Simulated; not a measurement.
# O_i (6-fold void) in Li3VO4 (Pmn2_1), charge −2

How does the lattice of Li3VO4 (Pmn2_1) respond to O_i (6-fold void) at charge −2, and which states lie at the filling edge? The model is a cell of 64 host atoms with 1 O put in.

Program: an electronic-structure code. Level of theory: plane-wave PAW DFT, PBEsol; relaxation and single points of a defect supercell at fixed charge in a uniform background. Results are calculated unless marked as measured.

**1. Starting point**

The cell holds 65 atoms: 24 Li, 8 V and 33 O. Its edges and angles: a = 9.648 Å, b = 9.648 Å, c = 9.648 Å, α = 98.7°, β = 111.7°, γ = 118.7°. It derives from Li3VO4 (space group Pmn2_1). Nearest the centre at fractional (0.414, 0.165, 0.249): O65 at 0.00 Å, Li23 at 2.02 Å, O33 at 2.02 Å, O42 at 2.02 Å, Li5 at 2.03 Å, Li9 at 2.03 Å, O57 at 2.29 Å, O37 at 2.37 Å. The cell carries charge −2.

The host's dielectric constants go in as inputs: (3.25, 3.13, 3.33) for the electrons alone, (6.65, 6.29, 7.70) with the ions, from a response run on this crystal (DFPT, PBEsol) at that run's own cell.

The cell's shortest repeat is 9.6 Å.

The run is spin-polarised, with the moment locked to 2 μB.

**2. Geometry, PBEsol**

Random displacements of about 0.05 Å break the site symmetry at the start, so that the relaxation can reach a distorted minimum if there is one. Forces are taken at one point at (¼, ¼, ¼). The cell holds 2 electrons more than the neutral one, with a uniform background that keeps it neutral on the whole. The moment is locked at 2 μB to get this spin state; other moments, where tried, are runs of their own.

A first try with fixed occupations did not converge (60 cycles in all, 61 s). This run has a Fermi–Dirac width of 0.01 eV.

qm2_M2.relax_smeared/input.yaml reads:

```yaml
crystal:
  lattice:
    - [-6.28601216, 5.41796067, 4.92165736]
    - [6.28601216, -5.41796067, 4.92165736]
    - [6.28601216, 5.41796067, -4.92165736]
  atoms:
    - { symbol: Li, position: [0.33914451, 0.12883353, 0.45779915] }
    - { symbol: Li, position: [0.33914451, 0.62883353, 0.95779915] }
    - { symbol: Li, position: [0.83914451, 0.12883353, 0.95779915] }
    - { symbol: Li, position: [0.83914451, 0.62883353, 0.45779915] }
    - { symbol: Li, position: [0.42103438, 0.38134536, 0.29220085] }
    - { symbol: Li, position: [0.42103438, 0.88134536, 0.79220085] }
    - { symbol: Li, position: [0.92103438, 0.38134536, 0.79220085] }
    - { symbol: Li, position: [0.92103438, 0.88134536, 0.29220085] }
    - { symbol: Li, position: [0.42103438, 0.12883353, 0.03968902] }
    - { symbol: Li, position: [0.42103438, 0.62883353, 0.53968902] }
    - { symbol: Li, position: [0.92103438, 0.12883353, 0.53968902] }
    - { symbol: Li, position: [0.92103438, 0.62883353, 0.03968902] }
    - { symbol: Li, position: [0.33914451, 0.38134536, 0.71031098] }
    - { symbol: Li, position: [0.33914451, 0.88134536, 0.21031098] }
    - { symbol: Li, position: [0.83914451, 0.38134536, 0.21031098] }
    - { symbol: Li, position: [0.83914451, 0.88134536, 0.71031098] }
    - { symbol: Li, position: [0.08861835, 0.25533765, 0.33328069] }
    - { symbol: Li, position: [0.08861835, 0.75533765, 0.83328069] }
    - { symbol: Li, position: [0.58861835, 0.25533765, 0.83328069] }
    - { symbol: Li, position: [0.58861835, 0.75533765, 0.33328069] }
    - { symbol: Li, position: [0.17205696, 0.25533765, 0.91671931] }
    - { symbol: Li, position: [0.17205696, 0.75533765, 0.41671931] }
    - { symbol: Li, position: [0.67205696, 0.25533765, 0.41671931] }
    - { symbol: Li, position: [0.67205696, 0.75533765, 0.91671931] }
    - { symbol: V, position: [0.08546854, 0.00052658, 0.08494196] }
    - { symbol: V, position: [0.08546854, 0.50052658, 0.58494196] }
    - { symbol: V, position: [0.58546854, 0.00052658, 0.58494196] }
    - { symbol: V, position: [0.58546854, 0.50052658, 0.08494196] }
    - { symbol: V, position: [0.16558462, 0.00052658, 0.66505804] }
    - { symbol: V, position: [0.16558462, 0.50052658, 0.16505804] }
    - { symbol: V, position: [0.66558462, 0.00052658, 0.16505804] }
    - { symbol: V, position: [0.66558462, 0.50052658, 0.66505804] }
    - { symbol: O, position: [0.21519257, 0.1676592, 0.27234663] }
    - { symbol: O, position: [0.21519257, 0.6676592, 0.77234663] }
    - { symbol: O, position: [0.71519257, 0.1676592, 0.77234663] }
    - { symbol: O, position: [0.71519257, 0.6676592, 0.27234663] }
    - { symbol: O, position: [0.41314872, 0.32682811, 0.08632061] }
    - { symbol: O, position: [0.41314872, 0.82682811, 0.58632061] }
    - { symbol: O, position: [0.91314872, 0.32682811, 0.58632061] }
    - { symbol: O, position: [0.91314872, 0.82682811, 0.08632061] }
    - { symbol: O, position: [0.21519257, 0.44284594, 0.54753337] }
    - { symbol: O, position: [0.21519257, 0.94284594, 0.04753337] }
    - { symbol: O, position: [0.71519257, 0.44284594, 0.04753337] }
    - { symbol: O, position: [0.71519257, 0.94284594, 0.54753337] }
    - { symbol: O, position: [0.14531257, 0.44284594, 0.97765337] }
    - { symbol: O, position: [0.14531257, 0.94284594, 0.47765337] }
    - { symbol: O, position: [0.64531257, 0.44284594, 0.47765337] }
    - { symbol: O, position: [0.64531257, 0.94284594, 0.97765337] }
    - { symbol: O, position: [0.14531257, 0.1676592, 0.70246663] }
    - { symbol: O, position: [0.14531257, 0.6676592, 0.20246663] }
    - { symbol: O, position: [0.64531257, 0.1676592, 0.20246663] }
    - { symbol: O, position: [0.64531257, 0.6676592, 0.70246663] }
    - { symbol: O, position: [0.37002561, 0.05452162, 0.81550399] }
    - { symbol: O, position: [0.37002561, 0.55452162, 0.31550399] }
    - { symbol: O, position: [0.87002561, 0.05452162, 0.31550399] }
    - { symbol: O, position: [0.87002561, 0.55452162, 0.81550399] }
    - { symbol: O, position: [0.48901763, 0.05452162, 0.43449601] }
    - { symbol: O, position: [0.48901763, 0.55452162, 0.93449601] }
    - { symbol: O, position: [0.98901763, 0.05452162, 0.93449601] }
    - { symbol: O, position: [0.98901763, 0.55452162, 0.43449601] }
    - { symbol: O, position: [0.49050749, 0.32682811, 0.66367939] }
    - { symbol: O, position: [0.49050749, 0.82682811, 0.16367939] }
    - { symbol: O, position: [0.99050749, 0.32682811, 0.16367939] }
    - { symbol: O, position: [0.99050749, 0.82682811, 0.66367939] }
    - { symbol: O, position: [0.414178, 0.165194, 0.248984] }
  host:
    repeats: [1, 1, 1]
    atoms:
      - { symbol: Li, position: [0.33914451, 0.12883353, 0.45779915] }
      - { symbol: Li, position: [0.33914451, 0.62883353, 0.95779915] }
      # ... 62 more atoms of the perfect host
total_charge: -2
basis:
  ecutwfc: 420
  xc_grid: 2
hamiltonian:
  xc: pbesol
kpoints:
  mp_grid: { grid: [1, 1, 1], shift: [0.25, 0.25, 0.25] }
magnetization:
  spin_polarized: true
  initial_magnetization: 2
  spin_locking: { lock_magnetization: hard }
scf:
  occupations: { method: fermi_dirac, width: 0.01 }
  max_iter: 60
output:
  forces: true
  charged_corrections:
    epsilon: [3.25, 3.13, 3.33]
    static_epsilon: [6.65, 6.29, 7.7]
    defect_position: [0.414178, 0.165194, 0.248984]
relax:
  f_tol: 0.02
  max_steps: 80
  random_displacement: { amplitude: 0.05, seed: 4523 }
checkpoint:
  write: "../qm2_M2.relax_smeared.run"
  compress: false
  write_wavefunctions: true
  write_every: 100000
```

The run is started by

```bash
dft run input.yaml --threads 4 --pin off --max-ram 7536MiB --backend cpu --events-out ev --progress --plain --runs-dir out
```

Numbers of over 12 decimals in the logs are rounded to 6 here.

The log of the run:

```text
[... repeated set-up lines and file paths are left out, and long positions are rounded to six places ...]
Engine: dft, aarch64-unknown-linux-gnu
Pseudopotentials: kind: paw
Pseudopotential: Li, paw, valence charge 3, recommended cutoff 420 eV (normal), Li.paw
Pseudopotential: V, paw, valence charge 13, recommended cutoff 420 eV (normal), V.paw
Pseudopotential: O, paw, valence charge 6, recommended cutoff 420 eV (normal), O.paw
Functional definition: PBEsol
  exchange = pbesol_x
  correlation = pbesol_c
Crystal: 65 atoms, lattice volume = 670.475 Å³
Basis set: ecut = 420 eV, 13091 PW (Γ), exchange–correlation on 144×144×144 points (8 copies of the dense FFT grid, shifted against one another)
Bands: 254, of which v1, the nominal top of the filled ones, is band 188 counted from 1 (187 counted from 0)
Symmetry: 1 space group operations
k-points: 1
Non-local potential: Li, projectors of the file, l = 0: 3, l = 1: 2, l = 2: 1
Non-local potential: V, projectors of the file, l = 0: 3, l = 1: 2, l = 2: 3, l = 3: 1
Non-local potential: O, projectors of the file, l = 0: 2, l = 1: 2, l = 2: 1
PAW form: soft (Blöchl's): semilocal exchange-correlation on the pseudo side does not see the compensation charge
PAW frozen core: V, regenerated for the run's functional, and the local potential with it (the file was generated under x = pbe(κ = 0.804, μ = 0.219515), c = pbe(β = 0.066725))
PAW frozen core: O, regenerated for the run's functional, and the local potential with it (the file was generated under x = pbe(κ = 0.804, μ = 0.219515), c = pbe(β = 0.066725))
PAW one-centre angular grid: Li, 110 points (default); XC on 64 Gauss nodes
PAW one-centre angular grid: V, 590 points (default); XC on 64 Gauss nodes
PAW one-centre angular grid: O, 110 points (default); XC on 64 Gauss nodes
Initial density: superposition of atomic densities (chi_scale 0.1, normalization cell, long waves kept (reshape's long-wave potential 0.26 eV rms))
Starting moments: Σ|m| = 2 μB on 65 of 65 sites
Initial wavefunctions: pseudopotential atomic-orbital guess
Functional: x = pbesol(κ = 0.804, μ = 0.123457), c = pbesol(β = 0.046)
SCF iter   1: F=—  HF=-46422.218395 eV  |F-HF|=—  |Δ(HF+E_count)|=         —  Δρ=3.13e-2 (↑3.06e-2 ↓3.13e-2)  dr2=2.34e1  dr2_m=4.89e-1  M=2.000 μB ∫|m|=2.027 μB  β_m=0.30  ethr=3.10e-3  ⟨swp⟩=5.0  Hψ=1644  notcnv=0  defer=52
preconditioner: auto → Kerker (q_TF=auto, 2.478 Å⁻¹)  [metal: Δε(μ)=0.016 eV  Ē_g=11.748 eV  σ=0.010 eV  W_gap=0.38  n_scr=170 (ndim 8)  ℏωp=23.3 eV  f_vac=0.000  D(μ)=46.93/eV (n_scr^D=516)]
spin=Collinear: Kerker preconditioning applied to the charge; magnetization (m = ρ↑ − ρ↓) channel mixes plain (no charge-response kernel on spin).
SCF iter   2: F=—  HF=-46460.821077 eV  |F-HF|=—  |Δ(HF+E_count)|=    3.86e1  Δρ=2.21e-2 (↑2.08e-2 ↓2.21e-2)  dr2=1.26e1  dr2_m=3.64e-1  M=2.000 μB ∫|m|=2.026 μB  β_m=0.61  ethr=3.10e-3  ⟨swp⟩=2.0  Hψ=623  notcnv=0  defer=100
SCF iter   3: F=—  HF=-46511.592014 eV  |F-HF|=—  |Δ(HF+E_count)|=    5.08e1  Δρ=8.50e-3 (↑8.50e-3 ↓8.44e-3)  dr2=2.21e0  dr2_m=5.79e-2  M=2.000 μB ∫|m|=2.087 μB  β_m=0.80  ethr=3.10e-3  ⟨swp⟩=2.0  Hψ=706  notcnv=0  defer=100
SCF iter   4: F=—  HF=-46512.663047 eV  |F-HF|=—  |Δ(HF+E_count)|=    1.07e0  Δρ=3.87e-3 (↑3.87e-3 ↓3.49e-3)  dr2=3.78e-1  dr2_m=9.21e-3  M=2.000 μB ∫|m|=2.188 μB  β_m=0.90  ethr=5.88e-4  ⟨swp⟩=3.0  Hψ=827  notcnv=0  defer=96
SCF iter   5: F=—  HF=-46512.848274 eV  |F-HF|=—  |Δ(HF+E_count)|=   1.85e-1  Δρ=3.42e-3 (↑3.42e-3 ↓1.64e-3)  dr2=1.59e-1  dr2_m=1.15e-2  M=2.000 μB ∫|m|=2.232 μB  β_m=0.78  ethr=1.01e-4  ⟨swp⟩=4.0  Hψ=936  notcnv=0  defer=96
SCF iter   6: F=—  HF=-46512.863663 eV  |F-HF|=—  |Δ(HF+E_count)|=         —  Δρ=1.00e-3 (↑9.40e-4 ↓1.00e-3)  dr2=2.62e-2  dr2_m=1.47e-3  M=2.000 μB ∫|m|=2.237 μB  β_m=0.78  ethr=4.24e-5  ⟨swp⟩=3.5  Hψ=955  notcnv=0  defer=95
Mixer restart at iter 6: flushing history
SCF iter   7: F=—  HF=-46512.875299 eV  |F-HF|=—  |Δ(HF+E_count)|=   1.16e-2  Δρ=4.86e-4 (↑4.35e-4 ↓4.86e-4)  dr2=8.76e-3  dr2_m=3.29e-4  M=2.000 μB ∫|m|=2.237 μB  β_m=0.89  ethr=6.96e-6  ⟨swp⟩=3.5  Hψ=855  notcnv=0  defer=95
SCF iter   8: F=—  HF=-46512.877330 eV  |F-HF|=—  |Δ(HF+E_count)|=   2.03e-3  Δρ=2.65e-4 (↑2.21e-4 ↓2.65e-4)  dr2=3.48e-3  dr2_m=8.48e-5  M=2.000 μB ∫|m|=2.240 μB  β_m=0.94  ethr=2.33e-6  ⟨swp⟩=2.0  Hψ=825  notcnv=0  defer=95
SCF iter   9: F=—  HF=-46512.877885 eV  |F-HF|=—  |Δ(HF+E_count)|=   5.56e-4  Δρ=5.52e-4 (↑5.52e-4 ↓1.67e-4)  dr2=2.92e-3  dr2_m=5.26e-4  M=2.000 μB ∫|m|=2.238 μB  β_m=0.93  ethr=9.26e-7  ⟨swp⟩=2.0  Hψ=907  notcnv=0  defer=95
SCF iter  10: F=—  HF=-46512.877921 eV  |F-HF|=—  |Δ(HF+E_count)|=   3.59e-5  Δρ=1.45e-4 (↑1.45e-4 ↓9.86e-5)  dr2=4.36e-4  dr2_m=2.56e-5  M=2.000 μB ∫|m|=2.237 μB  β_m=0.90  ethr=7.78e-7  ⟨swp⟩=2.0  Hψ=907  notcnv=0  defer=95
SCF iter  11: F=—  HF=-46512.877881 eV  |F-HF|=—  |Δ(HF+E_count)|=   4.04e-5  Δρ=1.79e-4 (↑1.79e-4 ↓7.44e-5)  dr2=4.04e-4  dr2_m=5.23e-5  M=2.000 μB ∫|m|=2.238 μB  β_m=0.95  ethr=1.16e-7  ⟨swp⟩=2.0  Hψ=919  notcnv=0  defer=95
SCF iter  12: F=—  HF=-46512.877913 eV  |F-HF|=—  |Δ(HF+E_count)|=   3.19e-5  Δρ=8.30e-5 (↑8.30e-5 ↓2.67e-5)  dr2=8.74e-5  dr2_m=1.28e-5  M=2.000 μB ∫|m|=2.237 μB  β_m=0.97  ethr=1.08e-7  ⟨swp⟩=2.0  Hψ=778  notcnv=0  defer=95
[...]
relax step  18: F+E_penalty+E_count = -46517.13896063 eV  Δ(F+E_penalty+E_count) = -1.843e-3 eV  max|allowed force component| = 7.752e-2 eV/Å  Δτ_max = 0.0451 Å  (8 SCF iters, dr2 threshold 8.88e-6 eV, accepted)
relax step  19: F+E_penalty+E_count = -46517.13956596 eV  Δ(F+E_penalty+E_count) = -6.053e-4 eV  max|allowed force component| = 1.748e-1 eV/Å  Δτ_max = 0.0531 Å  (9 SCF iters, dr2 threshold 4.06e-6 eV, accepted)
relax step  20: F+E_penalty+E_count = -46517.14107801 eV  Δ(F+E_penalty+E_count) = -1.512e-3 eV  max|allowed force component| = 2.895e-2 eV/Å  Δτ_max = 0.0164 Å  (8 SCF iters, dr2 threshold 2.07e-5 eV, accepted)
relax step  21: F+E_penalty+E_count = -46517.14114247 eV  Δ(F+E_penalty+E_count) = -6.446e-5 eV  max|allowed force component| = 4.153e-2 eV/Å  Δτ_max = 0.0075 Å  (11 SCF iters, accepted)
relax step  22: F+E_penalty+E_count = -46517.14006003 eV  Δ(F+E_penalty+E_count) = +1.082e-3 eV  max|allowed force component| = 1.287e-1 eV/Å  Δτ_max = 0.0142 Å  (11 SCF iters, rejected (line search))
[...]
relax step  23: F+E_penalty+E_count = -46517.14135033 eV  Δ(F+E_penalty+E_count) = -2.079e-4 eV  max|allowed force component| = 6.962e-3 eV/Å  Δτ_max = 0.0039 Å  (10 SCF iters, accepted)
NSCF: frozen V_eff on 1 k-points
the band table was solved once a step of the walk had ended and its energy, with any forces and stress, was formed, with the checks that follow a solve (1900 applications of the Hamiltonian). They found nothing against the state; [...]
SCF converged after 10 iterations
Stability checked in part: among states of this total moment the steps that led to this state did not find it unstable. No probe was made; neither looks for a lower state of another moment (fixed_total_moment; see scf.lower_state_search)
Magnetization: 2.0000 μB (189.0000 up, 187.0000 down)
Absolute magnetization: 2.1632 μB (∫|ρ↑−ρ↓|, with the PAW one-centre terms)
Spin contamination: 0.0068 ħ² per cell (⟨S²⟩ above its minimum at these occupations)
Per-site moments (μB) at R_I (Å): [(0.000172529, 0.800495), (0.000338043, 0.798183), (0.000231536, 0.789659), [... 62 left out ...]
Free energy (F): -46517.141350 eV
Harris-Foulkes:  -46517.141350 eV  (|F-HF|=1.30e-8)
Internal energy: -46517.127854 eV  (E = F + TS)
E sigma→0 (E₀):  -46517.134602 eV
Entropy (-TS):   -0.013496 eV (-0.208 meV/atom)
Fermi energy:    6.560054 (↑ 7.281940, ↓ 5.016527) eV
--- Per-component energies (eV) ---
  E_band       = -4865.778962
  E_kinetic    = 9036.362870
  E_local      = -29181.157760  (includes V_loc(G=0)·N_el)
  E_nonlocal   = 418.679550
  E_hartree    = 11320.405467
  E_xc         = -3722.922868
  E_vxc        = -4770.662359  (∫ρ·V_xc dr)
  E_paw        = -14173.017435  (= ΣΔE_a)
  E_vpaw       = -3009.895552  (= ΣTr[D̂ρ^β])
  E_aug_tail   = 0.083768  (compensation charges beyond the density's cutoff)
  E_ewald      = -20217.923382
  E_core_change = 2.361934  (= ΣΔE_core)
  E_smearing   = -0.013496  (= −TS)
  E_closure    = 0.000000  (closes the sum)
  E_deformation_potential = -30.332987  (in the stress; not in F)
  Σ components = -46517.141350   (vs F -46517.141350, Δ=0.00e0)
--- Forces (eV/Å), atoms counted from 1 ---
  atom   1  Li     0.00127242    -0.00131751     0.00019795
  atom   2  Li    -0.00009675     0.00017965     0.00023432
  [... 2 atoms left out ...]
  atom   5  Li     0.00111620    -0.00109309    -0.00086336
  [... 3 atoms left out ...]
  atom   9  Li    -0.00023987    -0.00000563     0.00132033
  [... 4 atoms left out ...]
  atom  14  Li    -0.00015325     0.00043106    -0.00003514
  [... 8 atoms left out ...]
  atom  23  Li    -0.00068116     0.00173331     0.00180187
  [... 9 atoms left out ...]
  atom  33  O     -0.00332459    -0.00130711     0.00240789
  [... 3 atoms left out ...]
  atom  37  O     -0.00083973     0.00000671    -0.00147836
  [... 4 atoms left out ...]
  atom  42  O      0.00696171    -0.00227304     0.00278240
  [... 14 atoms left out ...]
  atom  57  O      0.00020355    -0.00291937     0.00055994
  [... 7 atoms left out ...]
  atom  65  O     -0.00280718    -0.00017546    -0.00162830
  max |Σ_I F_I| component: 1.28e-5 eV/Å
--- Charged-cell corrections in eV (Makov–Payne, q = -2.000 e, ε = [6.650, 6.290, 7.700]) ---
  F (periodic)     = -46517.141350  (uncorrected; the corrections below are reported, never added to it)
  E_corr1          = +1.382556  (monopole, q²α_M/2ε̄L, of the cell on which ε is isotropic)
  F Makov-Payne    = -46515.758794  (F + E_corr1; no measured alignment; for a localised charge, not one spread in a band: unchecked)
  no potential alignment in this run, which stands beside a crystal: run the host's input off dft write-host-input, and read the two finished runs by dft place-levels (neither reads a slab, a wire or a sheet, whose cell leaves a vacuum)
--- Band table (eV) ---
  k-point 0 ↑: bands = ["-59.6102", "-59.5952", "-59.5849", "-59.5528", [... 246 left out ...] "13.9071", "14.0178", "14.0882", "14.1088"]
  k-point 0 ↓: bands = ["-59.5390", "-59.5318", "-59.4906", "-59.4667", [... 246 left out ...] "13.9232", "14.0344", "14.1076", "14.1359"]
--- Relaxed structure (23 steps of the walk, 19 accepted, 0 SCFs on fresh bases) ---
  F+E_penalty+E_count = -46517.14135033 eV   max|allowed force component| = 6.962e-3 eV/Å
  atoms:
    - { symbol: Li, position: [0.334396, 0.128137, 0.447932] }
    - { symbol: Li, position: [0.339120, 0.633783, 0.959779] }
    [... 2 atoms left out ...]
    - { symbol: Li, position: [0.402350, 0.356441, 0.281490] }
    [... 3 atoms left out ...]
    - { symbol: Li, position: [0.430394, 0.144859, 0.049031] }
    [... 4 atoms left out ...]
    - { symbol: Li, position: [0.332965, 0.888190, 0.209703] }
    [... 8 atoms left out ...]
    - { symbol: Li, position: [0.638988, 0.237262, 0.395208] }
    [... 9 atoms left out ...]
    - { symbol: O, position: [0.183321, 0.167582, 0.284768] }
    [... 3 atoms left out ...]
    - { symbol: O, position: [0.419880, 0.344822, 0.080806] }
    [... 4 atoms left out ...]
    - { symbol: O, position: [0.145085, 0.860360, 0.011232] }
    [... 14 atoms left out ...]
    - { symbol: O, position: [0.495772, 0.050681, 0.452680] }
    [... 7 atoms left out ...]
    - { symbol: O, position: [0.347559, 0.099502, 0.198079] }
```

It took 9.5 min on 4 threads of Arm Neoverse V2, shared host; peak memory 2.2 GiB; 37 min of CPU time.

The steps of the relaxation (22 of 23):

| step | energy less that of the first step (eV) | largest force component (eV/Å) |
| --- | --- | --- |
| 1 | 0.0000 | 3.7916 |
| 2 | -2.4473 | 2.6165 |
| 3 | -3.4929 | 0.8336 |
| 4 | -3.7883 | 1.0912 |
| 5 | -4.0523 | 0.4607 |
| 6 | -4.1830 | 0.6800 |
| 7 | -4.1048 | 1.0165 |
| 8 | -4.2485 | 0.1102 |
| 9 | -4.2510 | 0.0988 |
| 10 | -4.2409 | 0.4517 |
| 11 | -4.2541 | 0.0394 |
| 13 | -4.2556 | 0.0243 |
| 14 | -4.2550 | 0.0703 |
| 15 | -4.2562 | 0.0153 |
| 16 | -4.2581 | 0.0407 |
| 17 | -4.2592 | 0.0943 |
| 18 | -4.2611 | 0.0775 |
| 19 | -4.2617 | 0.1748 |
| 20 | -4.2632 | 0.0290 |
| 21 | -4.2632 | 0.0415 |
| 22 | -4.2622 | 0.1287 |
| 23 | -4.2634 | 0.0070 |

Relaxation steps 7, 10, 14, 22 were tried and not accepted.

The atoms that moved most (Å, from the sites as typed, ahead of the random displacement, the mean shift of all atoms taken out):

| atom | dx | dy | dz | length |
| --- | --- | --- | --- | --- |
| O42 | -0.309 | -0.128 | -0.560 | 0.653 |
| O65 | -0.318 | -0.279 | -0.389 | 0.574 |
| O33 | 0.275 | -0.103 | -0.206 | 0.359 |
| Li12 | -0.019 | -0.009 | 0.276 | 0.276 |
| Li23 | -0.044 | -0.196 | -0.134 | 0.242 |
| Li18 | -0.183 | -0.122 | -0.063 | 0.229 |
| Li5 | -0.110 | -0.023 | -0.150 | 0.187 |
| O37 | 0.033 | -0.089 | 0.161 | 0.187 |

The largest force component ends at 0.0070 eV/Å, within the tolerance of 0.02 eV/Å. The energy fell by 4.26 eV, counted from the randomly displaced start.

Neighbours of O65 at the end:

| atom | distance (Å) |
| --- | --- |
| V25 | 1.878 |
| Li9 | 1.898 |
| Li14 | 1.999 |
| O42 | 2.051 |
| Li5 | 2.213 |
| Li23 | 2.234 |
| O33 | 2.335 |
| Li1 | 2.442 |

[end of part 1 of 2]

[Logs are printed without paths, hosts, clocks, repeated set-up lines and the standing remarks that a program may print on its own settings, such as how far it seeks lower states.]

[Hosts, paths, dates, database ids (printed as entryN), source tags and the programs' standing remarks are cut or masked in the printed files.]

[A defect's name tells the site on which it was built; relaxed atoms can leave that site.]

[For some hosts the program warned that the k-mesh of the response run may be too coarse for force constants and the static dielectric constant; such warnings are not shown here.]
